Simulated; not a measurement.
## RbMnF3 (Pm-3m): from the cell to its phonons

Task: relax RbMnF3 (Pm-3m), then find its harmonic phonons.

Calculated with an electronic-structure code; DFT PBEsol+U, scalar-relativistic, plane waves, PAW.

## Step 1: The starting structure

Symmetry: Pm-3m, No. 221, cubic system. Conventional cell: a = 4.232 Å, b = 4.232 Å, c = 4.232 Å, α = 90.00°, β = 90.00°, γ = 90.00°. Rb has 12 F at 2.99 Å nearest. Nearest to Mn lie 6 F at 2.12 Å. F has 2 Mn at 2.12 Å and 4 Rb at 2.99 Å nearest. Farther neighbours and most contacts between anions are not listed.

Structure file:

```cif
data_structure
_symmetry_space_group_name_H-M 'P 1'
_symmetry_Int_Tables_number 1
_cell_length_a 4.2325
_cell_length_b 4.2325
_cell_length_c 4.2325
_cell_angle_alpha 90.000
_cell_angle_beta 90.000
_cell_angle_gamma 90.000
_cell_volume 75.82
loop_
_atom_site_label
_atom_site_type_symbol
_atom_site_fract_x
_atom_site_fract_y
_atom_site_fract_z
_atom_site_occupancy
Rb1 Rb 0.00000 0.00000 0.00000 1
Mn2 Mn 0.50000 0.50000 0.50000 1
F3 F 0.50000 0.00000 0.50000 1
F4 F 0.50000 0.50000 0.00000 1
F5 F 0.00000 0.50000 0.50000 1
```

## Step 2: Bringing the structure to rest

The cell and atoms are relaxed, since residual forces and stress would shift the frequencies.

input.yaml reads:

```yaml
crystal:
  lattice:
    - [4.23247214, 0.0, 0.0]
    - [0.0, 4.23247214, 0.0]
    - [0.0, 0.0, 4.23247214]
  atoms:
    - { symbol: Rb, position: [0.0, 0.0, 0.0] }
    - { symbol: Mn, position: [0.5, 0.5, 0.5], spin: 4.65 }
    - { symbol: F, position: [0.5, 0.0, 0.5] }
    - { symbol: F, position: [0.5, 0.5, 0.0] }
    - { symbol: F, position: [0.0, 0.5, 0.5] }
kpoints:
  mp_grid: { grid: [6, 6, 6] }
hamiltonian:
  xc: pbesol
  hubbard: { sites: [{ species: Mn, l: d, u_eff: 3.9 }] }
scf:
  occupations: { method: gaussian, width: 0.02 }
output:
  forces: true
  stress: true
  eigenvalues: true
  populations: true
magnetization:
  spin_polarized: true
relax:
  adjacent_minimum: "off"
  f_tol: 0.005
  max_steps: 80
  cell: { stress_tol: 0.05 }
```

Launch:

```bash
dft run input.yaml --threads 4 --pin off --max-ram 7168MiB --backend cpu --events-out ev --progress --plain --runs-dir out
```

Numbers of over 12 decimals in the logs are rounded to 6 here.

What it wrote:

```text
Rb: projections on atomic orbitals take those of the free atom [Ar 3d10] 4s2 4p6 5s1, of charge +0.00 (hamiltonian.pseudopotentials.projection_atoms); the dataset's partial waves leave at most 2.5e-6 of an orbital's norm unspanned inside its sphere
Mn: projections on atomic orbitals take those of the free atom [Ne] 3s2 3p6 3d5 4s2, of charge +0.00 (hamiltonian.pseudopotentials.projection_atoms); the dataset's partial waves leave at most 9.0e-7 of an orbital's norm unspanned inside its sphere
F: projections on atomic orbitals take those of the free atom [He] 2s2 2p5, of charge +0.00 (hamiltonian.pseudopotentials.projection_atoms); the dataset's partial waves leave at most 1.6e-8 of an orbital's norm unspanned inside its sphere
Engine: dft, aarch64-unknown-linux-gnu
Pseudopotentials: kind: paw
Pseudopotential: Rb, paw, valence charge 9, recommended cutoff 420 eV (normal), Rb.paw
Pseudopotential: Mn, paw, valence charge 15, recommended cutoff 420 eV (normal), Mn.paw
Pseudopotential: F, paw, valence charge 7, recommended cutoff 420 eV (normal), F.paw
Functional definition: PBEsol
  exchange = pbesol_x
  correlation = pbesol_c
Crystal: 5 atoms, lattice volume = 75.820 Å³
Basis set: ecut = 420 eV, 1503 PW (Γ), exchange–correlation on 60×60×60 points (8 copies of the dense FFT grid, shifted against one another)
Bands: 30, of which v1, the nominal top of the filled ones, is band 23 counted from 1 (22 counted from 0)
Symmetry: 48 space group operations
Space group: Pm-3m (ITA 221), of the structure as read, at distance tolerance 4.2e-5 Å
Magnetic group: BNS 221.92 (UNI 1594), of the structure as read, at distance tolerance 4.2e-5 Å
k-points: 20 of 216
Non-local potential: Rb, projectors of the file, l = 0: 3, l = 1: 2, l = 2: 2
Non-local potential: Mn, projectors of the file, l = 0: 3, l = 1: 2, l = 2: 3, l = 3: 1
Non-local potential: F, projectors of the file, l = 0: 2, l = 1: 2, l = 2: 1
PAW form: soft (Blöchl's): semilocal exchange-correlation on the pseudo side does not see the compensation charge
PAW frozen core: Rb, regenerated for the run's functional, and the local potential with it (the file was generated under x = pbe(κ = 0.804, μ = 0.219515), c = pbe(β = 0.066725))
PAW frozen core: Mn, regenerated for the run's functional, and the local potential with it (the file was generated under x = pbe(κ = 0.804, μ = 0.219515), c = pbe(β = 0.066725))
PAW frozen core: F, regenerated for the run's functional, and the local potential with it (the file was generated under x = pbe(κ = 0.804, μ = 0.219515), c = pbe(β = 0.066725))
PAW one-centre angular grid: Rb, 110 points (default); XC on 64 Gauss nodes
PAW one-centre angular grid: Mn, 590 points (default); XC on 64 Gauss nodes
PAW one-centre angular grid: F, 110 points (default); XC on 64 Gauss nodes
Initial density: superposition of atomic densities (chi_scale 0.1, normalization cell, long waves kept (reshape's long-wave potential 0.00 eV rms))
Starting moments: Σ|m| = 4.65 μB on 1 of 5 sites
Initial wavefunctions: pseudopotential atomic-orbital guess
Functional: x = pbesol(κ = 0.804, μ = 0.123457), c = pbesol(β = 0.046)
SCF iter   1: F=—  HF=-9504.987047 eV  |F-HF|=—  |Δ(HF+E_count)|=         —  Δρ=3.87e-1 (↑1.69e-1 ↓3.87e-1)  dr2=2.20e2  dr2_m=1.10e1  M=2.387 μB ∫|m|=2.387 μB  β_m=0.30  ethr=3.10e-3  ⟨swp⟩=6.5  Hψ=5270  notcnv=0
preconditioner: auto → Kerker (q_TF=auto, 2.501 Å⁻¹)  [metal: Δε(μ)=0.003 eV  Ē_g=12.770 eV  σ=0.020 eV  W_gap=0.08  n_scr=18 (ndim 8)  ℏωp=25.2 eV  f_vac=0.004  D(μ)=19.86/eV (n_scr^D=436)]
spin=Collinear: Kerker preconditioning applied to the charge; magnetization (m = ρ↑ − ρ↓) channel mixes plain (no charge-response kernel on spin).
SCF iter   2: F=—  HF=-9491.245469 eV  |F-HF|=—  |Δ(HF+E_count)|=    1.37e1  Δρ=9.26e-2 (↑4.88e-2 ↓9.26e-2)  dr2=4.78e0  dr2_m=1.72e0  M=5.000 μB ∫|m|=5.001 μB  β_m=1.00  ethr=3.10e-3  ⟨swp⟩=4.0  Hψ=3678  notcnv=0  defer=73
preconditioner: auto → Resta (q_TF=auto, 2.501 Å⁻¹)  ε∞=4.7  [insulator: Δε(μ)=0.962 eV  Ē_g=11.918 eV  σ=0.020 eV  W_gap=1.00  n_scr=18 (ndim 8)  ℏωp=23.0 eV  f_vac=0.001  D(μ)=0.00/eV (n_scr^D=0)  ε∞_Penn≈4.7]
spin=Collinear: Resta preconditioning applied to the charge; magnetization (m = ρ↑ − ρ↓) channel mixes plain (no charge-response kernel on spin).
SCF iter   3: F=—  HF=-9490.340891 eV  |F-HF|=—  |Δ(HF+E_count)|=   9.05e-1  Δρ=3.29e-2 (↑2.57e-2 ↓3.29e-2)  dr2=1.57e0  dr2_m=2.86e-2  M=5.000 μB ∫|m|=5.004 μB  β_m=1.00  ethr=3.10e-3  ⟨swp⟩=3.1  Hψ=2784  notcnv=0  defer=63
SCF iter   4: F=—  HF=-9490.452076 eV  |F-HF|=—  |Δ(HF+E_count)|=   1.11e-1  Δρ=1.79e-2 (↑1.79e-2 ↓9.15e-3)  dr2=3.01e-1  dr2_m=5.81e-2  M=5.000 μB ∫|m|=5.004 μB  β_m=0.30  ethr=3.10e-3  ⟨swp⟩=3.3  Hψ=2773  notcnv=0  defer=79
Mixer restart at iter 4: flushing history
spin-set hold released at iteration 4 (site moments contracting): the magnetisation degrees of freedom join the quasi-Newton model from the next iteration; the mixer history was flushed
SCF iter   5: F=—  HF=-9490.542874 eV  |F-HF|=—  |Δ(HF+E_count)|=   9.08e-2  Δρ=8.14e-3 (↑8.14e-3 ↓5.71e-3)  dr2=9.31e-2  dr2_m=2.01e-2  M=5.000 μB ∫|m|=5.004 μB  β_m=0.53  ethr=6.68e-4  ⟨swp⟩=2.5  Hψ=2314  notcnv=0  defer=71
SCF iter   6: F=—  HF=-9490.703526 eV  |F-HF|=—  |Δ(HF+E_count)|=   1.61e-1  Δρ=3.66e-3 (↑3.66e-3 ↓2.90e-3)  dr2=2.27e-2  dr2_m=3.50e-3  M=5.000 μB ∫|m|=5.003 μB  β_m=0.59  ethr=2.07e-4  ⟨swp⟩=3.0  Hψ=2463  notcnv=0  defer=71
SCF iter   7: F=—  HF=-9490.709643 eV  |F-HF|=—  |Δ(HF+E_count)|=   6.12e-3  Δρ=1.00e-3 (↑1.00e-3 ↓9.79e-4)  dr2=3.24e-3  dr2_m=1.73e-4  M=5.000 μB ∫|m|=5.003 μB  β_m=0.80  ethr=5.05e-5  ⟨swp⟩=3.1  Hψ=2543  notcnv=0  defer=65
SCF iter   8: F=—  HF=-9490.709841 eV  |F-HF|=—  |Δ(HF+E_count)|=   1.98e-4  Δρ=5.78e-4 (↑5.78e-4 ↓4.41e-4)  dr2=5.50e-4  dr2_m=3.19e-5  M=5.000 μB ∫|m|=5.003 μB  β_m=0.74  ethr=7.21e-6  ⟨swp⟩=2.2  Hψ=1963  notcnv=0  defer=65
SCF iter   9: F=—  HF=-9490.709716 eV  |F-HF|=—  |Δ(HF+E_count)|=   1.25e-4  Δρ=1.22e-4 (↑1.16e-4 ↓1.22e-4)  dr2=4.06e-5  dr2_m=2.50e-6  M=5.000 μB ∫|m|=5.003 μB  β_m=0.87  ethr=1.22e-6  ⟨swp⟩=2.0  Hψ=2022  notcnv=0  defer=65
SCF iter  10: F=—  HF=-9490.709716 eV  |F-HF|=—  |Δ(HF+E_count)|=   3.50e-7  Δρ=2.13e-5 (↑2.13e-5 ↓1.45e-5)  dr2=6.90e-7  dr2_m=8.91e-8  M=5.000 μB ∫|m|=5.003 μB  β_m=0.93  ethr=9.02e-8  ⟨swp⟩=2.6  Hψ=2040  notcnv=0  defer=66
SCF iter  11: F=—  HF=-9490.709716 eV  |F-HF|=—  |Δ(HF+E_count)|=   7.17e-7  Δρ=5.75e-6 (↑5.75e-6 ↓4.73e-6)  dr2=1.03e-7  dr2_m=9.04e-10  M=5.000 μB ∫|m|=5.003 μB  β_m=0.97  ethr=1.53e-9  ⟨swp⟩=2.1  Hψ=1680  notcnv=0  defer=65
[...]
SCF iter   3: F=—  HF=-9490.708959 eV  |F-HF|=—  |Δ(HF+E_count)|=   7.63e-6  Δρ=4.98e-5 (↑4.98e-5 ↓3.63e-5)  dr2=4.41e-6  dr2_m=2.58e-7  M=5.000 μB ∫|m|=5.003 μB  β_m=0.66  ethr=5.54e-8  ⟨swp⟩=1.8  Hψ=1426  notcnv=0
SCF iter   4: F=—  HF=-9490.708958 eV  |F-HF|=—  |Δ(HF+E_count)|=   1.22e-6  Δρ=1.00e-5 (↑9.69e-6 ↓1.00e-5)  dr2=2.03e-7  dr2_m=5.42e-9  M=5.000 μB ∫|m|=5.003 μB  β_m=0.71  ethr=9.79e-9  ⟨swp⟩=2.5  Hψ=1922  notcnv=0
SCF iter   5: F=-9490.708958 eV  HF=-9490.708958 eV  |F-HF|=5.39e-9  |Δ(HF+E_count)|=   2.70e-8  Δρ=4.85e-6 (↑4.85e-6 ↓2.98e-6)  dr2=2.62e-8  dr2_m=1.22e-9  M=5.000 μB ∫|m|=5.003 μB  ethr=1.63e-10  ⟨swp⟩=4.5  Hψ=4283  notcnv=0
SCF 3 converged in 5 iterations: F = -9490.708958 eV  dr2 = 2.62e-8
relax step   3: F+E_penalty+E_count = -9490.70895766 eV  Δ(F+E_penalty+E_count) = +4.719e-4 eV  max|allowed force component| = 1.182e-29 eV/Å  Δτ_max = 0.0000 Å  P = +0.002 GPa  Ω = 76.532 Å³  energy of the carried Pulay correction = -2.320e-3 eV  (5 SCF iters, dr2 threshold 7.36e-8 eV, accepted)
[...]
relax step   4: F+E_penalty+E_count = -9490.71191127 eV  Δ(F+E_penalty+E_count) = -2.954e-3 eV  max|allowed force component| = 9.979e-30 eV/Å  Δτ_max = 0.0000 Å  P = +0.069 GPa  Ω = 76.532 Å³  stress off target by 6.94e-2 GPa  SCF on the basis re-selected at this cell (its energy is not comparable with the rows above)  (6 SCF iters)
[...]
relax step   5: F+E_penalty+E_count = -9490.71169913 eV  Δ(F+E_penalty+E_count) = +2.121e-4 eV  max|allowed force component| = 7.113e-30 eV/Å  Δτ_max = 0.0000 Å  P = +0.004 GPa  Ω = 76.604 Å³  energy of the carried Pulay correction = -2.286e-4 eV  (5 SCF iters, dr2 threshold 1.21e-8 eV, accepted)
iter 1 solved again at ethr=2.42e-7 eV; its pass at ethr=3.10e-3 eV (dr2=1.09e-4 eV) is discarded
SCF iter   1: F=—  HF=-9490.711858 eV  |F-HF|=—  |Δ(HF+E_count)|=         —  Δρ=4.45e-6 (↑4.45e-6 ↓4.05e-6)  dr2=1.16e-8  dr2_m=3.31e-10  M=5.000 μB ∫|m|=5.003 μB  β_m=0.30  ethr=2.42e-7  ⟨swp⟩=3.2  Hψ=8621  notcnv=0
eigensolver tolerance schedule: the retry pair's looser diagonalisation over-reported the residual by 9384.31 of it (diagonalisation noise at 2.74 of the residual, at the tolerance the schedule requests for it); recorded, not acted on — ethr = c·dr2/N_el stays at c = 1.0e-1
preconditioner: auto → Resta (q_TF=auto, 2.497 Å⁻¹)  ε∞=3.6  [insulator: Δε(μ)=2.728 eV  Ē_g=15.893 eV  σ=0.020 eV  W_gap=1.00  n_scr=18 (ndim 8)  ℏωp=25.8 eV  f_vac=0.054  D(μ)=0.00/eV (n_scr^D=0)  ε∞_Penn≈3.6]
spin=Collinear: Resta preconditioning applied to the charge; magnetization (m = ρ↑ − ρ↓) channel mixes plain (no charge-response kernel on spin).
SCF iter   2: F=—  HF=-9490.711859 eV  |F-HF|=—  |Δ(HF+E_count)|=   1.11e-6  Δρ=2.73e-6 (↑2.73e-6 ↓2.37e-6)  dr2=4.23e-9  dr2_m=1.85e-10  M=5.000 μB ∫|m|=5.003 μB  β_m=0.51  ethr=2.58e-11  ⟨swp⟩=3.4  Hψ=2703  notcnv=0
SCF iter   3: F=—  HF=-9490.711859 eV  |F-HF|=—  |Δ(HF+E_count)|=   2.72e-9  Δρ=6.87e-7 (↑6.80e-7 ↓6.87e-7)  dr2=7.05e-10  dr2_m=6.50e-12  M=5.000 μB ∫|m|=5.003 μB  β_m=0.64  ethr=9.41e-12  ⟨swp⟩=2.4  Hψ=1843  notcnv=0
SCF iter   4: F=—  HF=-9490.711859 eV  |F-HF|=—  |Δ(HF+E_count)|=  3.62e-10  Δρ=2.26e-7 (↑2.26e-7 ↓2.24e-7)  dr2=1.11e-10  dr2_m=1.59e-13  M=5.000 μB ∫|m|=5.003 μB  β_m=0.66  ethr=1.57e-12  ⟨swp⟩=2.2  Hψ=1682  notcnv=0
SCF iter   5: F=-9490.711859 eV  HF=-9490.711859 eV  |F-HF|=7.28e-12  |Δ(HF+E_count)|=  2.18e-11  Δρ=9.08e-8 (↑9.08e-8 ↓7.40e-8)  dr2=3.40e-11  dr2_m=2.67e-13  M=5.000 μB ∫|m|=5.003 μB  ethr=1.00e-12  ⟨swp⟩=4.4  Hψ=3850  notcnv=0
SCF 6 converged in 5 iterations: F = -9490.711859 eV  dr2 = 3.40e-11
relax step   6: F+E_penalty+E_count = -9490.71185919 eV  Δ(F+E_penalty+E_count) = -1.601e-4 eV  max|allowed force component| = 5.167e-30 eV/Å  Δτ_max = 0.0000 Å  P = +0.007 GPa  Ω = 76.604 Å³  stress off target by 6.88e-3 GPa  SCF on the basis re-selected at this cell (its energy is not comparable with the rows above)  (5 SCF iters)
basis re-selected at this cell: Δ(F+E_penalty+E_count) = -1.601e-4 eV, ΔP = +0.003 GPa vs the last step (what re-selecting the basis moved, of the pressure what is left beyond the Pulay correction that the steps carried, after the strain that the cell walked since its last selection, with what the two solves' SCF thresholds leave and, on support functions, any second-order correction that the steps lacked; it is no m [...]
SCF converged after 5 iterations
Magnetization: 5.0000 μB (25.0000 up, 20.0000 down)
Absolute magnetization: 5.0026 μB (∫|ρ↑−ρ↓|, with the PAW one-centre terms)
Spin contamination: 0.0044 ħ² per cell (⟨S²⟩ above its minimum at these occupations)
Per-site moments (μB) at R_I (Å): [(0.0008782, 1.238774), (4.237450, 0.875945), (0.049840, 0.875945), (0.049840, 0.875945), (0.049840, 0.875945)]
Free energy (F): -9490.711859 eV
Harris-Foulkes:  -9490.711859 eV  (|F-HF|=7.28e-12)
Internal energy: -9490.711859 eV  (E = F + TS)
E sigma→0 (E₀):  -9490.711859 eV
Fermi energy:    7.487507 eV
--- Per-component energies (eV) ---
  E_band       = -490.436704
  E_kinetic    = 1109.362642
  E_local      = -4960.429037  (includes V_loc(G=0)·N_el)
  E_nonlocal   = 654.111967
  E_hartree    = 1921.740492
  E_xc         = -474.836864
  E_vxc        = -581.342320  (∫ρ·V_xc dr)
  E_hubbard    = 0.415777  (on-site DFT+U / exact-exchange correction)
  E_vhub       = -9.307958  (the Hubbard potential's part of the band-sum identity)
  E_paw        = -4429.437760  (= ΣΔE_a)
  E_vpaw       = -546.319335  (= ΣTr[D̂ρ^β])
  E_aug_tail   = 0.006022  (compensation charges beyond the density's cutoff)
  E_ewald      = -3312.065746
  E_core_change = 0.420649  (= ΣΔE_core)
  E_smearing   = -0.000000  (= −TS)
  E_closure    = -0.000000  (closes the sum)
  Σ components = -9490.711859   (vs F -9490.711859, Δ=0.00e0)
--- Forces (eV/Å), atoms counted from 1 ---
  atom   1  Rb     0.00000000    -0.00000000     0.00000000
  atom   2  Mn     0.00000000     0.00000000     0.00000000
  atom   3  F      0.00000000     0.00000000    -0.00000000
  atom   4  F     -0.00000000     0.00000000     0.00000000
  atom   5  F      0.00000000    -0.00000000     0.00000000
  max |Σ_I F_I| component: 6.25e-30 eV/Å
--- Stress (GPa, compression-positive) ---
        0.006883       0.000000       0.000000
        0.000000       0.006883       0.000000
        0.000000       0.000000       0.006883
  P = ⅓ Tr σ = 0.0069 GPa (0.069 kbar)
--- Band table (eV; the first three rows and the last of 40) ---
  k-point 0 ↑: bands = [... 19 lower, 2.6278, 2.7518, 2.7518, 2.7518, 3.3032, 3.3032, 8.8511, 12.5670, ... 3 higher]
  k-point 1 ↑: bands = [... 19 lower, 2.6256, 2.6315, 3.1990, 3.1990, 3.3045, 3.9337, 9.3390, 12.7867, ... 3 higher]
  k-point 2 ↑: bands = [... 19 lower, 2.5590, 2.6389, 3.3065, 3.6391, 3.6391, 4.5825, 10.5595, 12.9943, ... 3 higher]
  k-point 19 ↓: bands = [... 19 lower, 3.0758, 11.4894, 11.4894, 11.4894, 12.6873, 12.6873, 12.7605, 12.7605, ... 3 higher]
Occupation matrices written to <dir>
--- Relaxed structure (4 steps of the walk, 4 accepted, 2 SCFs on fresh bases) ---
  F+E_penalty+E_count = -9490.71185919 eV   max|allowed force component| = 5.167e-30 eV/Å   (the final SCF, on the basis selected at the relaxed cell)
  cell:  # Å, volume = 76.6036 Å³
    - [4.247007, 0, 0]
    - [0, 4.247007, 0.0]
    - [0, 0.0, 4.247007]
  atoms:
    - { symbol: Rb, position: [0, 0, 0] }
    - { symbol: Mn, position: [0.5, 0.5, 0.5] }
    - { symbol: F, position: [0.5, 0, 0.5] }
    - { symbol: F, position: [0.5, 0.5, 0] }
    - { symbol: F, position: [0, 0.5, 0.5] }
--- Löwdin populations: 5 sites ---
  site symbol       q [e]    m [muB]
     0     Rb      8.1698     0.0034
     1     Mn     13.5768     4.7912
     2      F      7.6914     0.0609
     3      F      7.6914     0.0609
     4      F      7.6914     0.0609
  spilling = 0.003983 (of n_electrons = 45.000000)
```

Wall time 46 s (4 threads of Arm Neoverse N1, shared host); peak memory 0.47 GiB.

Relaxation path:

| step | energy less that of the first step (eV) | largest force component (eV/Å) | pressure (GPa) | volume (Å³) |
| --- | --- | --- | --- | --- |
| 1 | 0.0000 | 0.0000 | 0.71 | 75.82 |
| 2 | 0.0003 | 0.0000 | 0.17 | 76.36 |
| 3 | 0.0008 | 0.0000 | 0.00 | 76.53 |
| 4* | -0.0022 | 0.0000 | 0.07 | 76.53 |
| 5 | -0.0020 | 0.0000 | 0.00 | 76.60 |
| 6* | -0.0021 | 0.0000 | 0.01 | 76.60 |

Relaxation steps marked * repeat the geometry before them on a plane-wave basis chosen anew for their cell, so energy and pressure can jump there.

Forces are held to the 48 operations that the run works with; a distortion that breaks them can't arise in this run.

| conventional cell, symmetrised | before | after | change |
| --- | --- | --- | --- |
| a (Å) | 4.232 | 4.247 | +0.3 % |
| b (Å) | 4.232 | 4.247 | +0.3 % |
| c (Å) | 4.232 | 4.247 | +0.3 % |
| volume (Å³/atom) | 15.16 | 15.32 | +1.0 % |

The relaxed structure:

```cif
data_structure
_symmetry_space_group_name_H-M 'P 1'
_symmetry_Int_Tables_number 1
_cell_length_a 4.2470
_cell_length_b 4.2470
_cell_length_c 4.2470
_cell_angle_alpha 90.000
_cell_angle_beta 90.000
_cell_angle_gamma 90.000
_cell_volume 76.60
loop_
_atom_site_label
_atom_site_type_symbol
_atom_site_fract_x
_atom_site_fract_y
_atom_site_fract_z
_atom_site_occupancy
Rb1 Rb 0.00000 0.00000 0.00000 1
Mn2 Mn 0.50000 0.50000 0.50000 1
F3 F 0.50000 0.00000 0.50000 1
F4 F 0.50000 0.50000 0.00000 1
F5 F 0.00000 0.50000 0.50000 1
```

Numbers from this step:

| Item | Value |
| --- | --- |
| magnetization | 5 μB |
| absolute magnetization | 5.003 μB |
| site moments | 8.78e-4, 4.237, 0.04984, 0.04984, 0.04984 μB |
| pressure | 0.006883 GPa |
| gap on the k-mesh | 2.728 eV |
| volume per atom | 15.32 Å³ |
| gap by spin | 2.728, 6.501 eV |
| direct gap on mesh | 5.023 eV |

In this step the volume went from 15.16 to 15.32 Å³/atom.

## Step 3: Relaxing to small forces for the phonons

Phonons need a cell at rest on their own settings, so the relaxation is repeated with tight tolerances on forces and stress on the k mesh and occupations of the first response run.

input.yaml, the sections that differ from step 2:

```yaml
crystal:
  lattice:
    - [4.2470074149, 0.0, 0.0]
    - [0.0, 4.2470074149, 0.0]
    - [0.0, 0.0, 4.2470074149]
  atoms:
    - { symbol: Rb, position: [0.0, 0.0, 0.0] }
    - { symbol: Mn, position: [0.5, 0.5, 0.5], spin: 4.66 }
    - { symbol: F, position: [0.5, 0.0, 0.5] }
    - { symbol: F, position: [0.5, 0.5, 0.0] }
    - { symbol: F, position: [0.0, 0.5, 0.5] }
kpoints:
  mp_grid: { grid: [8, 8, 8] }
relax:
  adjacent_minimum: "off"
  f_tol: 0.001
  max_steps: 60
  cell: { stress_tol: 0.01 }
# hamiltonian, scf, output, magnetization: as in step 2
```

What it wrote:

```text
[...]
Crystal: 5 atoms, lattice volume = 76.604 Å³
Basis set: ecut = 420 eV, 1503 PW (Γ), exchange–correlation on 60×60×60 points (8 copies of the dense FFT grid, shifted against one another)
Bands: 30, of which v1, the nominal top of the filled ones, is band 23 counted from 1 (22 counted from 0)
Symmetry: 48 space group operations
[...]
- { symbol: F, position: [0.5, 0.0, 0.5] }
    - { symbol: F, position: [0.5, 0.5, 0.0] }
    - { symbol: F, position: [0.0, 0.5, 0.5] }
--- Löwdin populations: 5 sites ---
  site symbol       q [e]    m [muB]
     0     Rb      8.1698     0.0034
     1     Mn     13.5768     4.7912
     2      F      7.6914     0.0609
     3      F      7.6914     0.0609
     4      F      7.6914     0.0609
  spilling = 0.003983 (of n_electrons = 45.000000)
[key lines of the parts left out:]
SCF converged after 5 iterations
Magnetization: 5.0000 μB (25.0000 up, 20.0000 down)
Free energy (F): -9490.711692 eV
Fermi energy:    7.487516 eV
P = ⅓ Tr σ = 0.0062 GPa (0.062 kbar)
```

Elapsed: 32 s, on 4 threads; peak memory 0.53 GiB; 54 s of CPU time.

Little changed from the start: no atom moved by 0.005 Å and no cell edge by 0.1 %.

Numbers from this step:

- pressure: 0.006210 GPa

The forces vanish by symmetry and the pressure is 0.006 GPa, within the tolerances set. The cell now holds 15.32 Å³/atom.

[end of part 1 of 2]

[Logs are printed without paths, hosts, clocks, repeated set-up lines and the standing remarks that a program may print on its own settings, such as how far it seeks lower states.]

[Hosts, paths, dates, database ids (printed as entryN), source tags and the programs' standing remarks are cut or masked in the printed files.]
